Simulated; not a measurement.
# HfS2 (P-3m1): energy less the reference against strain, fitted and tested on a withheld row

System: HfS2 (P-3m1), 2 S and 1 Hf in the cell. From the study “HfS2 (P-3m1): modes against uniaxial strain along c”.

Method: DFT PBE+D3(BJ), scalar-relativistic, plane waves, PAW; PAW set soft_1. Settings shared by all rows: cutoff 420 eV. Spin-orbit coupling is left out, which can matter for the heavy elements here. Only the zone centre was solved, so an instability at another wavevector cannot show here.

Stress is positive in compression; energies are extrapolated to zero smearing, and E0 is that at rest; the edges not held and the atoms are relaxed in each cell.

Results; the value marked ? is withheld:

```csv
strain (%),energy less the reference (meV/atom)
-4,?
-3,3.018
-2,1.273
-1,0.302
0,0.000
1,0.271
2,1.030
3,2.195
4,3.697
```

Q: Fit the rows given and predict the energy less the reference at strain = -4 %.

**Law.** Counted from rest, the energy starts with the square of the strain, and a cubic term holds the first anharmonic part. In symbols, E = c2 x² + c3 x³, x in %, with energy less the reference in meV/atom.

**Fit.** Least squares on 7 rows gives c2 = 0.29002 and c3 = -0.014879.

```csv
strain (%),computed,fit,computed − fit
-3,3.018,3.0119,0.0061
-2,1.273,1.2791,-0.0061
-1,0.302,0.3049,-0.0029
1,0.271,0.2751,-0.0041
2,1.030,1.0410,-0.0110
3,2.195,2.2084,-0.0134
4,3.697,3.6881,0.0089
```

The cubic term is negative, so stretching costs less than compression of the same size.

**Prediction.** At strain = -4 % the law predicts 5.5926 meV/atom. The computed value is 5.640 meV/atom, 0.0474 above the prediction. The row lies beyond the fitted rows, so this is an extrapolation. The miss is 5.7 times the rms residual of the fit, 0.0083.

Measured cost of this study's runs, whether or not they are used above (PBE+D3(BJ), HfS2, 3 atoms, cutoff 420 eV), all on 4 threads of Arm Neoverse V2, shared host:

| run | k-mesh | runs | wall time |
| --- | --- | --- | --- |
| cell relaxation | 9×9×6 | 1 | 12 s |
| cell relaxation | 12×12×8 | 9 | 10 to 32 s each |
| DFPT phonons | 12×12×8 | 9 | 2.1 to 2.2 min each |

[Logs are printed without paths, hosts, clocks, repeated set-up lines and the standing remarks that a program may print on its own settings, such as how far it seeks lower states.]

[Hosts, paths, dates, database ids (printed as entryN), source tags and the programs' standing remarks are cut or masked in the printed files.]
